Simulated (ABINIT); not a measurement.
# Au (Gold): phonons and their coupling to the electrons, part 3 of 5

Wanted: the coupling constant λ of Au (Gold) at ambient pressure.

ABINIT 10.8.3; DFT PBEsol, scalar-relativistic, plane waves, PseudoDojo norm-conserving pseudopotentials.

So far. Step 3 (Relaxation): The volume changes by +0.8 % in this run and stands +0.8 % from the first cell. Step 4 (Ground state): The cell stands at -1.6 GPa: the relaxation ran with a smoothed and higher cutoff, and the difference is a stress of the finite basis. The relaxed cell has a = 4.080 Å (conventional setting).

The database entry behind the starting cell differs from later determinations by our own check (0.1 to 0.3 % short, probably kX units), so it need not match the best structure at ambient conditions.

## Step 7: Dispersion

anaddb transforms the dynamical matrices to force constants and back along the path; points of the mesh come back as solved, but for the sum rule and, in polar crystals, the LO-TO term at Γ; the rest is interpolation.

File anaddb.abi:

```
ddb_filepath "all_DDB"
output_file "anaddb.abo"
outdata_prefix "anaddb"
ifcflag 1
ngqpt 4 4 4
nqshft 1
q1shft 0.0 0.0 0.0
asr 1
chneut 0
dipdip 0
dipquad 0
quadquad 0
enunit 0
eivec 0
nph1l 62
qph1l 
    0.0 0.0 0.0 1.0
    0.05 0.0 0.05 1.0
    0.1 0.0 0.1 1.0
    0.15 0.0 0.15 1.0
    0.2 0.0 0.2 1.0
    0.25 0.0 0.25 1.0
    0.3 0.0 0.3 1.0
    0.35 0.0 0.35 1.0
    0.4 0.0 0.4 1.0
    0.45 0.0 0.45 1.0
    0.5 0.0 0.5 1.0
    0.5125 0.025 0.5125 1.0
    0.525 0.05 0.525 1.0
    0.5375 0.075 0.5375 1.0
    0.55 0.1 0.55 1.0
    0.5625 0.125 0.5625 1.0
    0.575 0.15 0.575 1.0
    0.5875 0.175 0.5875 1.0
    0.6 0.2 0.6 1.0
    0.6125 0.225 0.6125 1.0
    0.625 0.25 0.625 1.0
    0.375 0.375 0.75 1.0
    0.3375 0.3375 0.675 1.0
    0.3 0.3 0.6 1.0
    0.2625 0.2625 0.525 1.0
    0.225 0.225 0.45 1.0
    0.1875 0.1875 0.375 1.0
    0.15 0.15 0.3 1.0
    0.1125 0.1125 0.225 1.0
    0.075 0.075 0.15 1.0
    0.0375 0.0375 0.075 1.0
    0.0 0.0 0.0 1.0
    0.05 0.05 0.05 1.0
    0.1 0.1 0.1 1.0
    0.15 0.15 0.15 1.0
    0.2 0.2 0.2 1.0
    0.25 0.25 0.25 1.0
    0.3 0.3 0.3 1.0
    0.35 0.35 0.35 1.0
    0.4 0.4 0.4 1.0
    0.45 0.45 0.45 1.0
    0.5 0.5 0.5 1.0
    0.5 0.475 0.525 1.0
    0.5 0.45 0.55 1.0
    0.5 0.425 0.575 1.0
    0.5 0.4 0.6 1.0
    0.5 0.375 0.625 1.0
    0.5 0.35 0.65 1.0
    0.5 0.325 0.675 1.0
    0.5 0.3 0.7 1.0
    0.5 0.275 0.725 1.0
    0.5 0.25 0.75 1.0
    0.5 0.225 0.725 1.0
    0.5 0.2 0.7 1.0
    0.5 0.175 0.675 1.0
    0.5 0.15 0.65 1.0
    0.5 0.125 0.625 1.0
    0.5 0.1 0.6 1.0
    0.5 0.075 0.575 1.0
    0.5 0.05 0.55 1.0
    0.5 0.025 0.525 1.0
    0.5 0.0 0.5 1.0
```

File mrgddb.in:

```
all_DDB
merged
8
dfpt_gammao_DDB
dfpt_qo_DS1_DDB
dfpt_qo_DS2_DDB
dfpt_qo_DS3_DDB
dfpt_qo_DS4_DDB
dfpt_qo_DS5_DDB
dfpt_qo_DS6_DDB
dfpt_qo_DS7_DDB
```

Started as:

```sh
> mrgddb < mrgddb.in > mrgddb.log
> OMP_NUM_THREADS=1 anaddb anaddb.abi > anaddb.log
```

Numbers of over 12 decimals in the logs are rounded to 6 here.

anaddb.abo, the main output file:

```text
[banners, grids, parts of the stress and lines that vanish by symmetry left out]
-outvars_anaddb: echo values of input variables ----------------------

 Flags :
[...]
Phonon wavevector (reduced coordinates) :  0.00000  0.00000  0.00000
 Phonon energies in Hartree :
[...]
Phonon frequencies in cm-1    :
-  0.000000E+00  0.000000E+00  0.000000E+00
[...]
Phonon wavevector (reduced coordinates) :  0.05000  0.00000  0.05000
 Phonon energies in Hartree :
[...]
Phonon frequencies in cm-1    :
-  1.037757E+01  1.037757E+01  2.482767E+01
[...]
Phonon wavevector (reduced coordinates) :  0.10000  0.00000  0.10000
 Phonon energies in Hartree :
[...]
Phonon frequencies in cm-1    :
-  2.137910E+01  2.137910E+01  4.902077E+01
[...]
Phonon wavevector (reduced coordinates) :  0.15000  0.00000  0.15000
 Phonon energies in Hartree :
[...]
Phonon frequencies in cm-1    :
-  3.302696E+01  3.302696E+01  7.182103E+01
[...]
Phonon wavevector (reduced coordinates) :  0.20000  0.00000  0.20000
 Phonon energies in Hartree :
[...]
Phonon frequencies in cm-1    :
-  4.474506E+01  4.474506E+01  9.239381E+01
  Phonon wavevector (reduced coordinates) :  0.25000  0.00000  0.25000
 Phonon energies in Hartree :
[...]
Phonon frequencies in cm-1    :
-  5.579389E+01  5.579389E+01  1.100368E+02
  Phonon wavevector (reduced coordinates) :  0.30000  0.00000  0.30000
 Phonon energies in Hartree :
[...]
Phonon frequencies in cm-1    :
-  6.563192E+01  6.563192E+01  1.243746E+02
  Phonon wavevector (reduced coordinates) :  0.35000  0.00000  0.35000
 Phonon energies in Hartree :
[...]
Phonon frequencies in cm-1    :
-  7.393963E+01  7.393963E+01  1.353699E+02
  Phonon wavevector (reduced coordinates) :  0.40000  0.00000  0.40000
 Phonon energies in Hartree :
[...]
Phonon frequencies in cm-1    :
-  8.040755E+01  8.040755E+01  1.431516E+02
  Phonon wavevector (reduced coordinates) :  0.45000  0.00000  0.45000
 Phonon energies in Hartree :
[...]
Phonon frequencies in cm-1    :
-  8.459603E+01  8.459603E+01  1.478181E+02
  Phonon wavevector (reduced coordinates) :  0.50000  0.00000  0.50000
 Phonon energies in Hartree :
[...]
Phonon frequencies in cm-1    :
-  8.605672E+01  8.605672E+01  1.493782E+02
  Phonon wavevector (reduced coordinates) :  0.51250  0.02500  0.51250
 Phonon energies in Hartree :
[...]
Phonon frequencies in cm-1    :
-  8.594542E+01  8.631278E+01  1.491787E+02
  Phonon wavevector (reduced coordinates) :  0.52500  0.05000  0.52500
 Phonon energies in Hartree :
[...]
Phonon frequencies in cm-1    :
-  8.561343E+01  8.707714E+01  1.485822E+02
  Phonon wavevector (reduced coordinates) :  0.53750  0.07500  0.53750
 Phonon energies in Hartree :
[...]
Phonon frequencies in cm-1    :
-  8.506636E+01  8.833798E+01  1.475946E+02
[...]
Phonon wavevector (reduced coordinates) :  0.50000  0.17500  0.67500
 Phonon energies in Hartree :
[...]
Phonon frequencies in cm-1    :
-  8.422722E+01  1.032473E+02  1.321139E+02
  Phonon wavevector (reduced coordinates) :  0.50000  0.15000  0.65000
 Phonon energies in Hartree :
[...]
Phonon frequencies in cm-1    :
-  8.446095E+01  9.893172E+01  1.363010E+02
  Phonon wavevector (reduced coordinates) :  0.50000  0.12500  0.62500
 Phonon energies in Hartree :
[...]
Phonon frequencies in cm-1    :
-  8.476413E+01  9.511092E+01  1.400470E+02
  Phonon wavevector (reduced coordinates) :  0.50000  0.10000  0.60000
 Phonon energies in Hartree :
[...]
Phonon frequencies in cm-1    :
-  8.511319E+01  9.189130E+01  1.432656E+02
  Phonon wavevector (reduced coordinates) :  0.50000  0.07500  0.57500
 Phonon energies in Hartree :
[...]
Phonon frequencies in cm-1    :
-  8.546697E+01  8.934709E+01  1.458744E+02
  Phonon wavevector (reduced coordinates) :  0.50000  0.05000  0.55000
 Phonon energies in Hartree :
[...]
Phonon frequencies in cm-1    :
-  8.577368E+01  8.751912E+01  1.477991E+02
  Phonon wavevector (reduced coordinates) :  0.50000  0.02500  0.52500
 Phonon energies in Hartree :
[...]
Phonon frequencies in cm-1    :
-  8.598258E+01  8.642201E+01  1.489801E+02
  Phonon wavevector (reduced coordinates) :  0.50000  0.00000  0.50000
 Phonon energies in Hartree :
[...]
Phonon frequencies in cm-1    :
-  8.605672E+01  8.605672E+01  1.493782E+02
-
```

Run time: 0.53 s. Hardware: 1 thread of Arm Neoverse V1, shared host.

Numbers from this step:

| Item | Value |
| --- | --- |
| lowest frequency on the path | 0 cm⁻¹ |

Anaddb. Phonon branches along the path, in cm⁻¹:

```
    point  branch 1  branch 2  branch 3
        Γ         0         0         0
  halfway        56        56       110
        X        86        86       149
  halfway        83        92       144
        U        76       108       131
jump to K        76       108       131
  halfway        42        64       116
        Γ         0         0         0
  halfway        38        38       105
        L        60        60       154
  halfway        67        90       139
        W        84       118       118
  halfway        85        95       140
        X        86        86       149
```

The phonon branches as a text plot (rows in cm⁻¹):

```
    151 |           ***                         *****          **
    144 |         **   *                       *     *        *
    138 |        *      *                     *       *      *
    132 |                **  **                        **   *
    125 |       *           *  *                           *
    119 |                  *    *            *           **
    112 |      *                                           *
    106 |                ** *               *           *   *
     99 |               *        *                     *     *
     93 |    **        *     **                               *
     87 |           ***                    *          *   *******
     80 |         **   ***     *  **                 *   *
     74 |   *    *        **                        *  **
     67 |       *           *             *        *  *
     61 |                       *               ******
     55 |      *             **     *          *
     48 |  *                   * *            *
     42 |    **                 *        *   *
     35 |   *                    ***        *
     29 |                            *     *
     22 | **                      ***   * *
     16 |                           *    *
     10 | *                          *  *
      3 |*                            **
         Γ           X  U|K            Γ         L        W     X
```

All branches are real along the path.

## Step 8: Density of states

Sums over the zone need many more wavevectors than were solved, so the interpolation is sampled on a dense mesh.

File anaddb.abi:

```
ddb_filepath "all_DDB"
output_file "anaddb.abo"
outdata_prefix "anaddb"
ifcflag 1
ngqpt 4 4 4
nqshft 1
q1shft 0.0 0.0 0.0
asr 1
chneut 0
dipdip 0
dipquad 0
quadquad 0
prtdos 2
ng2qpt 19 19 19
dosdeltae 4.5563e-06
ntemper 11
temperinc 100.0
tempermin 0.0
```

Started as:

```sh
> OMP_NUM_THREADS=1 anaddb anaddb.abi > anaddb.log
```

anaddb.abo, the main output file:

```text
[banners, grids, parts of the stress and lines that vanish by symmetry left out]
-outvars_anaddb: echo values of input variables ----------------------

 Flags :
     ifcflag         1
 Miscellaneous information :
         asr         1
      chneut         0
 Interatomic Force Constants Inputs :
      dipdip         0
     dipquad         0
    quadquad         0
      ifcana         0
      ifcout         0
 Description of grid 1 :
        brav         1
       ngqpt         4         4         4
      nqshft         1
      q1shft
                     0.00000000E+00  0.00000000E+00  0.00000000E+00
 Phonon DOS information :
   dosdeltae  4.55630000E-06
    dossmear  4.55633525E-06
 Description of grid 2 (Fourier interp. or BZ sampling):
      ng2qpt        19        19        19
      ngrids         4
      q2shft         0.00000000E+00  0.00000000E+00  0.00000000E+00

================================================================================

 read the DDB information and perform some checks

  ==== Info on the Cryst% object ====
 Real(R)+Recip(G) space primitive vectors, cartesian coordinates (Bohr,Bohr^-1):
 R(1)=  0.0000000  3.8553571  3.8553571  G(1)= -0.1296897  0.1296897  0.1296897
 R(2)=  3.8553571  0.0000000  3.8553571  G(2)=  0.1296897 -0.1296897  0.1296897
 R(3)=  3.8553571  3.8553571  0.0000000  G(3)=  0.1296897  0.1296897 -0.1296897
 Unit cell volume ucvol=  1.1461035E+02 bohr^3
 Angles (23,13,12)=  6.00000000E+01  6.00000000E+01  6.00000000E+01 degrees
 Time-reversal symmetry is present
 Reduced atomic positions [iatom, xred, symbol]:
    1)    0.0000000  0.0000000  0.0000000  Au

 DDB file with 8 blocks has been read.

================================================================================

 Calculation of the interatomic forces

       Homogeneous q point set in the B.Z.
 Grid q points  :       64
  1)   0.00000000E+00  0.00000000E+00  0.00000000E+00
  2)   2.50000000E-01  0.00000000E+00  0.00000000E+00
  3)   5.00000000E-01  0.00000000E+00  0.00000000E+00
  4)  -2.50000000E-01  0.00000000E+00  0.00000000E+00
  5)   0.00000000E+00  2.50000000E-01  0.00000000E+00
  6)   2.50000000E-01  2.50000000E-01  0.00000000E+00
  7)   5.00000000E-01  2.50000000E-01  0.00000000E+00
  8)  -2.50000000E-01  2.50000000E-01  0.00000000E+00
  9)   0.00000000E+00  5.00000000E-01  0.00000000E+00
 10)   2.50000000E-01  5.00000000E-01  0.00000000E+00
 11)   5.00000000E-01  5.00000000E-01  0.00000000E+00
 12)  -2.50000000E-01  5.00000000E-01  0.00000000E+00
 13)   0.00000000E+00 -2.50000000E-01  0.00000000E+00
 14)   2.50000000E-01 -2.50000000E-01  0.00000000E+00
[...]
58)   2.50000000E-01  5.00000000E-01 -2.50000000E-01
 59)   5.00000000E-01  5.00000000E-01 -2.50000000E-01
 60)  -2.50000000E-01  5.00000000E-01 -2.50000000E-01
 61)   0.00000000E+00 -2.50000000E-01 -2.50000000E-01
 62)   2.50000000E-01 -2.50000000E-01 -2.50000000E-01
 63)   5.00000000E-01 -2.50000000E-01 -2.50000000E-01
 64)  -2.50000000E-01 -2.50000000E-01 -2.50000000E-01

 The interatomic forces have been obtained

================================================================================

 Calculation of phonon density of states

 Average speed of sound partial sums:     0.8130259971E-03 (at units)
-                                   =           1.7786 [km/s]

 Debye frequency from partial sums:     0.6523993016E-03 (Ha)
-                                 =     0.4292581194E+01 (THz)
-Debye temperature from partial sums:     0.2060114056E+03 (K)

 Average speed of sound:     0.6807384294E-03 (at units)
-                      =           1.4892 [km/s]

 Debye frequency from DOS:     0.5462473248E-03 (Ha)
-                        =     0.3594134740E+01 (THz)
-Debye temperature from DOS:     0.1724912625E+03 (K)

-
```

Run time: 0.63 s. Hardware: 1 thread.

This step gave:

```
share of modes beyond 3i cm⁻¹ on the dense interpolated mesh : 0
zero-point energy per atom                                   : 16.62 meV
heat capacity at 300 K                                       : 24.52 J/(mol atoms K)
vibrational entropy at 300 K                                 : 48.29 J/(mol atoms K)
```

Tetrahedra. Table of phonon density of states by wavenumber; read off at these points:

| wavenumber (cm⁻¹) | phonon density of states (1/cm⁻¹/cell) |
| --- | --- |
| 0.0 | 0 |
| 10.0 | 7.7e-4 |
| 20.0 | 0.00286 |
| 30.0 | 0.0062 |
| 40.0 | 0.0117 |
| 50.0 | 0.0195 |
| 60.0 | 0.0495 |
| 70.0 | 0.0418 |
| 80.0 | 0.0393 |
| 90.0 | 0.0210 |
| 100.0 | 0.0182 |
| 110.0 | 0.0151 |
| 120.0 | 0.00752 |
| 130.0 | 0.0421 |
| 137.0 | 0.0490 |
| 140.0 | 0.0290 |
| 150.0 | 0.00572 |
| 160.0 | 0 |

Harmonic thermodynamic functions per atom, summed over the density of states scaled to three modes an atom; melting is ignored. Thermodynamic functions:

```
T (K)  F_vib (meV/atom)  S (J/mol-atom/K)  C_V (J/mol-atom/K)
    0             16.62                 0                   0
   50             14.92             9.603               14.93
  100              6.41             22.51                21.5
  200            -25.98             38.44                  24
  300            -71.25             48.29               24.52
  400            -125.1             55.37                24.7
  500            -185.5              60.9               24.79
  600              -251             65.42               24.84
  700            -320.9             69.25               24.86
  800            -394.4             72.57               24.88
  900            -471.2              75.5               24.89
 1000            -550.8             78.13                24.9
```

At 300 K the heat capacity has reached 98 % of the Dulong-Petit value.

## Step 9: Levels on a dense mesh

The coupling is a sum over pairs of states at the Fermi level and needs a much denser mesh than the density does.

File nscf.abi:

```
# bands on a dense mesh
iscf -2
getden_filepath "gso_DEN"
tolwfr 1.0d-16
nbdbuf 2
prtwf 1

# basis, mesh and filling
ecut 32.0
ngkpt 24 24 24
nshiftk 1
shiftk 0.0 0.0 0.0
istwfk *1
occopt 7
tsmear 0.01
nband 16
nstep 100
diemac 1000000.0
prtebands 0
prtgsr 0

# cell and atoms
acell 5.452298281 5.452298281 5.452298281
rprim 
    0.0 0.7071067812 0.7071067812
    0.7071067812 0.0 0.7071067812
    0.7071067812 0.7071067812 0.0
ntypat 1
znucl 79
natom 1
typat 1
xred 
    0.0 0.0 0.0
pp_dirpath "./pseudo"
pseudos "Au.upf"
```

Started as:

```sh
> OMP_NUM_THREADS=1 mpirun -n 8 abinit nscf.abi > nscf.log
```

nscf.abo, the main output file:

```text
[banners, grids, parts of the stress and lines that vanish by symmetry left out]
- input  file    -> nscf.abi
- output file    -> nscf.abo
- root for input  files -> nscfi
[...]
Symmetries : space group Fm -3 m (#225); Bravais cF (face-center cubic)
[...]
mpw =        1006          nfft =       27000          nkpt =         413
[...]
== DATASET  1 ==================================================================
[...]
cutoff_energies: {ecut:  32.0, pawecutdg:  -1.0, }
[...]
-outvars: echo values of variables after computation
            acell      5.4522982810E+00  5.4522982810E+00  5.4522982810E+00 Bohr
================================================================================
```

Run time: 21 s. Hardware: 8 MPI ranks.

(Part 3 of 5 ends here.)

[Host names and launcher messages were left out of these logs when they were recorded.]

[Logs are printed without paths, hosts, clocks, repeated set-up lines and the standing remarks that a program may print on its own settings, such as how far it seeks lower states.]

[Hosts, paths, dates, database ids (printed as entryN), source tags and the programs' standing remarks are cut or masked in the printed files.]
